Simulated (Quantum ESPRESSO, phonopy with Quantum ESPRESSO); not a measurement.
# LiH (Fm-3m): linear response and finite displacements, part 2 of 4

Aim: phonons of LiH (Fm-3m) by perturbation theory and by displaced supercells.

Quantum ESPRESSO 7.5; DFT PBE, scalar-relativistic, plane waves, GBRV ultrasoft pseudopotentials.

So far. Step 2 (A first look): A gap of 3.0 eV opens on this mesh, so the crystal is taken as an insulator; the start stands at -1.6 GPa. Step 4 (Ground state): The cell stands at -0.004 GPa, close enough for phonons. The relaxed cell has a = 4.007 Å (conventional setting).

The database entry behind the starting cell differs from later determinations by our own check (the deuteride, about 0.2 % short), so it need not match the best structure at ambient conditions.

## 5. Phonons on a q mesh

Linear response treats each wavevector in the unit cell, with no supercell; the 2×2×2 mesh fixes the range of the force constants to be had.

Contents of ph.in:

```
phonons
&INPUTPH
  prefix = 'x'
  outdir = './tmp'
  fildyn = 'x.dyn'
  tr2_ph = 1.0d-18
  epsil  = .true.
  ldisp  = .true.
  nq1    = 2
  nq2    = 2
  nq3    = 2
/
```

Started as:

```console
> OMP_NUM_THREADS=1 mpirun -n 2 ph.x -nk 2 -in ph.in > ph.out
```

Numbers of over 12 decimals in the logs are rounded to 6 here.

The log of the run:

```text
[banners, grids, parts of the stress and lines that vanish by symmetry left out]
[banner, memory and clock lines left out]
Program PHONON v.7.5

     ./tmp/x.save/

     IMPORTANT: XC functional enforced from input :
     Exchange-correlation= PBE
                           (   1   4   3   4   0   0   0)
     Any further DFT definition will be discarded
     Please, verify this is what you really want

     G-vector sticks info

     Reading collected, re-writing distributed wavefunctions in ./tmp/

     Dynamical matrices for ( 2, 2, 2)  uniform grid of q-points
     (   3 q-points):
       N         xq(1)         xq(2)         xq(3)
       1   0.000000000   0.000000000   0.000000000
       2   0.500000000  -0.500000000   0.500000000
       3   0.000000000  -1.000000000   0.000000000

     Number and degeneracy of irreps per q-point
       N         xq(1)         xq(2)         xq(3)   N irreps
       1   0.000000000   0.000000000   0.000000000       2
        3   3
       2   0.500000000  -0.500000000   0.500000000       4
        1   2   1   2
       3   0.000000000  -1.000000000   0.000000000       4
[...]
Calculation of q =    0.0000000   0.0000000   0.0000000

     phonons

     bravais-lattice index     =            2
     lattice parameter (alat)  =       7.5725  a.u.
     unit-cell volume          =     108.5589 (a.u.)^3
     number of atoms/cell      =            2
     number of atomic types    =            2
     kinetic-energy cut-off    =      45.0000  Ry
     charge density cut-off    =     270.0000  Ry
     convergence threshold     =      1.0E-18
     beta                      =       0.7000
     number of iterations used =            4
     Exchange-correlation= PBE
                           (   1   4   3   4   0   0   0)

     celldm(1)=    7.57254  celldm(2)=    0.00000  celldm(3)=    0.00000
     celldm(4)=    0.00000  celldm(5)=    0.00000  celldm(6)=    0.00000

     crystal axes: (cart. coord. in units of alat)
               a(1) = ( -0.5000  0.0000  0.5000 )
               a(2) = (  0.0000  0.5000  0.5000 )
               a(3) = ( -0.5000  0.5000  0.0000 )

     reciprocal axes: (cart. coord. in units 2 pi/alat)
               b(1) = ( -1.0000 -1.0000  1.0000 )
               b(2) = (  1.0000  1.0000  1.0000 )
               b(3) = ( -1.0000  1.0000 -1.0000 )

     Atoms inside the unit cell:

     Cartesian axes

     site n.  atom      mass           positions (alat units)
        1  Li      6.9400   tau(    1) = (    0.00000    0.00000    0.00000  )
        2  H       1.0080   tau(    2) = (   -0.50000    0.50000    0.50000  )

     Computing dynamical matrix for
                    q = (   0.0000000   0.0000000   0.0000000 )

     49 Sym.Ops. (with q -> -q+G )

     G cutoff =  392.1819  (   8099 G-vectors)     FFT grid: ( 30, 30, 30)
     G cutoff =  261.4546  (   4477 G-vectors)  smooth grid: ( 24, 24, 24)
     number of k points=    29

     PseudoPot. # 1 for Li read from file:
     ./pseudo/Li.upf
     Pseudo is Ultrasoft, Zval =  3.0

     PseudoPot. # 2 for H  read from file:
     ./pseudo/H.upf
     Pseudo is Ultrasoft, Zval =  1.0

     Mode symmetry, O_h (m-3m)  point group:

     Electric field:
     Dielectric constant
     Born effective charges in two ways

     Atomic displacements:
     There are    2 irreducible representations

     Representation     1      3 modes -  To be done

     Representation     2      3 modes -  To be done

     Alpha used in Ewald sum =   2.8000

     Electric Fields Calculation

      iter #   1   av.it.:   5.0
      thresh= 1.000E-02 alpha_mix =  0.700 |ddv_scf|^2 =  4.099E-08

      [... iterations left out ...]
      iter #   7   av.it.:   9.2
      thresh= 2.552E-10 alpha_mix =  0.700 |ddv_scf|^2 =  3.525E-21

     End of electric fields calculation

          Dielectric constant in cartesian axis

          (       4.455986505       0.000000000      -0.000000000 )
          (      -0.000000000       4.455986505       0.000000000 )
          (      -0.000000000       0.000000000       4.455986505 )

          Effective charges (d Force / dE) in cartesian axis without acoustic sum rule applied (asr)

           atom    1  Li    Mean Z*:        1.01950
      Ex  (        1.01950        0.00000        0.00000 )
      Ey  (        0.00000        1.01950        0.00000 )
      Ez  (       -0.00000       -0.00000        1.01950 )
           atom    2  H     Mean Z*:       -1.02737
      Ex  (       -1.02737       -0.00000       -0.00000 )
      Ey  (       -0.00000       -1.02737        0.00000 )
      Ez  (       -0.00000       -0.00000       -1.02737 )

          Effective charges Sum: Mean:       -0.00787
             -0.00787        0.00000       -0.00000
              0.00000       -0.00787       -0.00000
             -0.00000        0.00000       -0.00787

          Effective charges (d Force / dE) in cartesian axis with asr applied:
           atom    1  Li    Mean Z*:        1.02343
      E*x (        1.02343        0.00000        0.00000 )
      E*y (        0.00000        1.02343       -0.00000 )
      E*z (        0.00000       -0.00000        1.02343 )
           atom    2  H     Mean Z*:       -1.02343
      E*x (       -1.02343       -0.00000       -0.00000 )
      E*y (       -0.00000       -1.02343        0.00000 )
      E*z (       -0.00000        0.00000       -1.02343 )

     Representation #   1 modes #   1   2   3

     Self-consistent Calculation

      iter #   1   av.it.:   4.4
      thresh= 1.000E-02 alpha_mix =  0.700 |ddv_scf|^2 =  8.923E-09

      [... iterations left out ...]
      iter #   7   av.it.:   9.2
      thresh= 2.052E-10 alpha_mix =  0.700 |ddv_scf|^2 =  1.471E-20

     End of self-consistent calculation

     Convergence has been achieved

     Representation #   2 modes #   4   5   6

     Self-consistent Calculation

[...]
[... iterations left out ...]
[...]
End of self-consistent calculation

     Convergence has been achieved

     Number of q in the star =    1
     List of q in the star:
[...]
Dielectric constant in cartesian axis

          (       4.455986505       0.000000000      -0.000000000 )
          (      -0.000000000       4.455986505       0.000000000 )
          (      -0.000000000       0.000000000       4.455986505 )

          Effective charges (d Force / dE) in cartesian axis without acoustic sum rule applied (asr)

           atom    1  Li    Mean Z*:        1.01950
      Ex  (        1.01950        0.00000        0.00000 )
      Ey  (        0.00000        1.01950        0.00000 )
      Ez  (       -0.00000       -0.00000        1.01950 )
           atom    2  H     Mean Z*:       -1.02737
      Ex  (       -1.02737       -0.00000       -0.00000 )
      Ey  (       -0.00000       -1.02737        0.00000 )
      Ez  (       -0.00000       -0.00000       -1.02737 )

          Effective charges Sum: Mean:       -0.00787
             -0.00787        0.00000       -0.00000
              0.00000       -0.00787       -0.00000
             -0.00000        0.00000       -0.00787

          Effective charges (d Force / dE) in cartesian axis with asr applied:
           atom    1  Li    Mean Z*:        1.02343
      E*x (        1.02343        0.00000        0.00000 )
      E*y (        0.00000        1.02343       -0.00000 )
      E*z (        0.00000       -0.00000        1.02343 )
           atom    2  H     Mean Z*:       -1.02343
      E*x (       -1.02343       -0.00000       -0.00000 )
      E*y (       -0.00000       -1.02343        0.00000 )
      E*z (       -0.00000        0.00000       -1.02343 )

          Effective charges (d P / du) in cartesian axis

           atom      1Li
      Px  (        1.01950       -0.00000       -0.00000 )
      Py  (       -0.00000        1.01950        0.00000 )
      Pz  (       -0.00000        0.00000        1.01950 )
           atom      2H
      Px  (       -1.02737       -0.00000        0.00000 )
      Py  (        0.00000       -1.02737       -0.00000 )
      Pz  (        0.00000       -0.00000       -1.02737 )

     Diagonalizing the dynamical matrix

     q = (    0.000000000   0.000000000   0.000000000 )

 **************************************************************************
     freq (    1) =       0.223207 [THz] =       7.445374 [cm-1]
     freq (    2) =       0.223207 [THz] =       7.445374 [cm-1]
     freq (    3) =       0.223207 [THz] =       7.445374 [cm-1]
     freq (    4) =      17.506787 [THz] =     583.963545 [cm-1]
     freq (    5) =      17.506787 [THz] =     583.963545 [cm-1]
     freq (    6) =      17.506787 [THz] =     583.963545 [cm-1]
 **************************************************************************

     Mode symmetry, O_h (m-3m)  point group:

     freq (   1-   3) =          7.4  [cm-1]   --> T_1u G_15  G_4- I
     freq (   4-   6) =        584.0  [cm-1]   --> T_1u G_15  G_4- I

     Calculation of q =    0.5000000  -0.5000000   0.5000000
     [... set-up and bands at k+q left out ...]

     Mode symmetry, D_3d (-3m)  point group:

     Atomic displacements:
     There are    4 irreducible representations

     Representation     1      1 modes -  To be done

     Representation     2      2 modes -  To be done

[...]
Message from routine init_vloc:
     Interpolation table for Vloc re-allocated

     Alpha used in Ewald sum =   2.8000

     Representation #   1 mode #   1

     Self-consistent Calculation

[...]
[... iterations left out ...]
[...]
End of self-consistent calculation

     Convergence has been achieved

     Representation #   2 modes #   2   3

     Self-consistent Calculation

[...]
End of self-consistent calculation

     Convergence has been achieved

     Representation #   3 mode #   4

[...]
Convergence has been achieved

     Representation #   4 modes #   5   6

[...]
Convergence has been achieved

     Number of q in the star =    4
     List of q in the star:
[...]
Diagonalizing the dynamical matrix

     q = (    0.500000000  -0.500000000   0.500000000 )

 **************************************************************************
     freq (    1) =       8.152496 [THz] =     271.938007 [cm-1]
     freq (    2) =       8.152496 [THz] =     271.938007 [cm-1]
     freq (    3) =      15.608261 [THz] =     520.635532 [cm-1]
     freq (    4) =      23.077023 [THz] =     769.766633 [cm-1]
     freq (    5) =      23.077023 [THz] =     769.766633 [cm-1]
     freq (    6) =      31.915402 [THz] =    1064.583205 [cm-1]
 **************************************************************************

     Mode symmetry, D_3d (-3m)  point group:

     freq (   1-   2) =        271.9  [cm-1]   --> E_u  L_3'
     freq (   3-   3) =        520.6  [cm-1]   --> A_2u L_2'
     freq (   4-   5) =        769.8  [cm-1]   --> E_g  L_3
     freq (   6-   6) =       1064.6  [cm-1]   --> A_1g L_1

     Calculation of q =    0.0000000  -1.0000000   0.0000000
     [... set-up and bands at k+q left out ...]

     Mode symmetry, D_4h(4/mmm) point group:

     Atomic displacements:
     There are    4 irreducible representations

[...]
Representation     3      2 modes -  To be done

     Representation     4      2 modes -  To be done

     Alpha used in Ewald sum =   2.8000

     Representation #   1 mode #   1

[...]
Convergence has been achieved

     Representation #   2 mode #   2

[...]
Convergence has been achieved

     Representation #   3 modes #   3   4

     Self-consistent Calculation

[...]
[... iterations left out ...]
[...]
End of self-consistent calculation

     Convergence has been achieved

     Representation #   4 modes #   5   6

     Self-consistent Calculation

      iter #   1   av.it.:   6.0
      thresh= 1.000E-02 alpha_mix =  0.700 |ddv_scf|^2 =  9.819E-07

      [... iterations left out ...]
      iter #   7   av.it.:   8.3
      thresh= 2.280E-09 alpha_mix =  0.700 |ddv_scf|^2 =  7.752E-19

     End of self-consistent calculation

     Convergence has been achieved

     Number of q in the star =    3
     List of q in the star:
[...]
2  -1.000000000   0.000000000   0.000000000
          3   0.000000000   0.000000000   1.000000000

     Diagonalizing the dynamical matrix

     q = (    0.000000000  -1.000000000   0.000000000 )

 **************************************************************************
     freq (    1) =       9.402063 [THz] =     313.619056 [cm-1]
     freq (    2) =       9.402063 [THz] =     313.619056 [cm-1]
     freq (    3) =      12.400250 [THz] =     413.627830 [cm-1]
     freq (    4) =      24.553996 [THz] =     819.033140 [cm-1]
     freq (    5) =      24.553996 [THz] =     819.033140 [cm-1]
     freq (    6) =      30.929706 [THz] =    1031.703934 [cm-1]
 **************************************************************************

     Mode symmetry, D_4h(4/mmm) point group:

     freq (   1-   2) =        313.6  [cm-1]   --> E_u  X_5' M_5'
     freq (   3-   3) =        413.6  [cm-1]   --> A_2u X_4' M_4'
     freq (   4-   5) =        819.0  [cm-1]   --> E_u  X_5' M_5'
     freq (   6-   6) =       1031.7  [cm-1]   --> A_2u X_4' M_4'
```

Wall time 21 s (2 MPI ranks of Intel Xeon Platinum 8375C at 2.90GHz (Ice Lake), shared host); 41 s of CPU time.

Numbers from this step:

* miss of the charge sum rule: 0.007870 e
* largest acoustic frequency at the zone centre before the sum rule: 7.45 cm⁻¹
* highest optical zone-centre mode (no LO-TO term): 584.0 cm⁻¹
* lowest optical zone-centre mode: 584.0 cm⁻¹
* mean high-frequency dielectric constant: 4.456
* largest Born charge in size (third of the trace): 1.027 e
* lowest mode on the q mesh (acoustic ones at the zone centre apart): 271.9 cm⁻¹

Frequencies (cm⁻¹) at each irreducible wavevector; negative means imaginary. Frequencies by wavevector:

| q (fractions) | star | mode 1 | mode 2 | mode 3 | mode 4 | mode 5 | mode 6 |
| --- | --- | --- | --- | --- | --- | --- | --- |
| 0 0 0 | 1 | 7.45 | 7.45 | 7.45 | 584 | 584 | 584 |
| 0 0 -0.5 | 4 | 271.9 | 271.9 | 520.6 | 769.8 | 769.8 | 1065 |
| 0 -0.5 -0.5 | 3 | 313.6 | 313.6 | 413.6 | 819 | 819 | 1032 |

Born charge (rows field, columns displacement), before the sum rule (e), principal values of the symmetric part by kind of site:

| atom | atoms with these values | low | middle | high | mean |
| --- | --- | --- | --- | --- | --- |
| Li1 | 1 | 1.02 | 1.02 | 1.02 | 1.02 |
| H2 | 1 | -1.03 | -1.03 | -1.03 | -1.03 |

In full for H2:

```
-1.03  0.00  0.00
 0.00 -1.03  0.00
 0.00  0.00 -1.03
```

High-frequency dielectric tensor:

```
4.46 0.00 0.00
0.00 4.46 0.00
0.00 0.00 4.46
```

The acoustic modes at Γ come out as far as 7.5 cm⁻¹ from zero, where they should vanish, a small numerical error; the Born charges miss their sum rule by 0.0079 e, which is good.

## 6. Fourier transform to real space

The dynamical matrices of the mesh are Fourier-transformed to force constants in real space, after the long-range dipole part is taken out.

Contents of q2r.in:

```
&INPUT
  fildyn = 'x.dyn'
  zasr   = 'simple'
  flfrc  = 'x.fc'
/
```

Started as:

```console
> q2r.x < q2r.in > q2r.out
```

The log of the run:

```text
[banners, grids, parts of the stress and lines that vanish by symmetry left out]
[banner, memory and clock lines left out]
Program Q2R v.7.5

  reading grid info from file x.dyn0

  reading force constants from file x.dyn1
 macroscopic fields = T
   4.45599  -0.00000  -0.00000
   0.00000   4.45599   0.00000
[...]
na=            1
[...]
na=            2
[...]
-0.00000  -1.02737   0.00000
  -0.00000  -0.00000  -1.02737
  alpha Ewald:    1.452526
  nqs=            1
 q=   0.00000000  0.00000000  0.00000000
  reading force constants from file x.dyn2
  alpha Ewald:    1.452526
  nqs=            4
 q=   0.50000000 -0.50000000  0.50000000
[...]
reading force constants from file x.dyn3
  alpha Ewald:    1.452526
  nqs=            3
[...]
q=  -1.00000000  0.00000000  0.00000000
 q=   0.00000000  0.00000000  1.00000000

      q-space grid ok, #points =    8

      fft-check success (sum of imaginary terms < 10^-12)
```

It took 0.63 s on 1 thread.

## 7. Interpolated phonon bands

From the force constants any wavevector is cheap; points of the mesh come back as solved, but for the sum rule and, in polar crystals, the LO-TO term at Γ; the rest is interpolation.

Contents of matdyn.in:

```
&INPUT
  asr              = 'simple'
  flfrc            = 'x.fc'
  flfrq            = 'x.freq'
  flvec            = 'x.modes'
  q_in_band_form   = .true.
  q_in_cryst_coord = .true.
/
8
  0.0000000   0.0000000   0.0000000  12  ! GAMMA
  0.0000000   0.5000000   0.5000000  12  ! X
 -0.0000000   0.6250000   0.3750000   1  ! U
 -0.3750000   0.3750000   0.0000000  12  ! K
  0.0000000   0.0000000   0.0000000  12  ! GAMMA
 -0.0000000   0.5000000   0.0000000  12  ! L
 -0.2500000   0.5000000   0.2500000  12  ! W
  0.0000000   0.5000000   0.5000000   1  ! X
```

Started as:

```console
> matdyn.x -in matdyn.in > matdyn.out
```

The log of the run:

```text
[banner, memory and clock lines left out]
Program MATDYN v.7.5

 mass for atomic type   1 not given; uses mass from file x.fc
 mass for atomic type   2 not given; uses mass from file x.fc
```

The job ended after 0.6 s (1 thread).

Numbers from this step:

```
lowest frequency on the path : 0 cm⁻¹
```

Matdyn.x, sum rule simple. The phonon branches at the labelled points (cm⁻¹):

| point | branch 1 | branch 2 | branch 3 | branch 4 | branch 5 | branch 6 |
| --- | --- | --- | --- | --- | --- | --- |
| Γ | 0 | 0 | 0 | 584 | 584 | 1076 |
| halfway | 258 | 258 | 344 | 713 | 713 | 1051 |
| X | 314 | 314 | 414 | 819 | 819 | 1032 |
| halfway | 309 | 338 | 410 | 819 | 843 | 1016 |
| U | 296 | 388 | 399 | 814 | 902 | 972 |
| jump to K | 296 | 388 | 399 | 814 | 902 | 972 |
| halfway | 224 | 289 | 387 | 708 | 743 | 1050 |
| Γ | 0 | 0 | 0 | 584 | 584 | 1076 |
| halfway | 212 | 212 | 364 | 677 | 677 | 1072 |
| L | 272 | 272 | 521 | 770 | 770 | 1064 |
| halfway | 286 | 330 | 467 | 798 | 856 | 1005 |
| W | 338 | 380 | 380 | 845 | 928 | 928 |
| halfway | 326 | 337 | 406 | 832 | 852 | 1001 |
| X | 314 | 314 | 414 | 819 | 819 | 1032 |

The phonon branches as a text plot (rows in cm⁻¹):

```
   1054 |*************         **********************
   1009 |             ***    **                      **      ****
    964 |                ****                          **   *
    919 |                 ***                           ****
    874 |               **   *                        **    **
    829 |           ********  *                      * **********
    785 |        ***        ** *                 ******
    740 |       *             ***             ***
    695 |     **                **          **
    650 |    *                    **      **
    605 |****                      *******
    560 |
    516 |                                       *****
    471 |                                      *     **
    426 |         ******* ******             **        **     ***
    381 |       **       *****  *           *           ******
    336 |      *      ***     ** *                   *** ********
    291 |     * *************   * *        *     ********
    247 |    ***             *** * *      *  ****
    202 |   **                  ***      * **
    157 |  **                     ***     *
    112 |  *                        *   **
     67 | *                          ** *
     22 |*                             *
         Γ           X  U|K            Γ         L        W     X
```

All branches are real along the path.

(Continued in part 3 of 4.)

[Host names and launcher messages were left out of these logs when they were recorded.]

[Logs are printed without paths, hosts, clocks, repeated set-up lines and the standing remarks that a program may print on its own settings, such as how far it seeks lower states.]

[Hosts, paths, dates, database ids (printed as entryN), source tags and the programs' standing remarks are cut or masked in the printed files.]
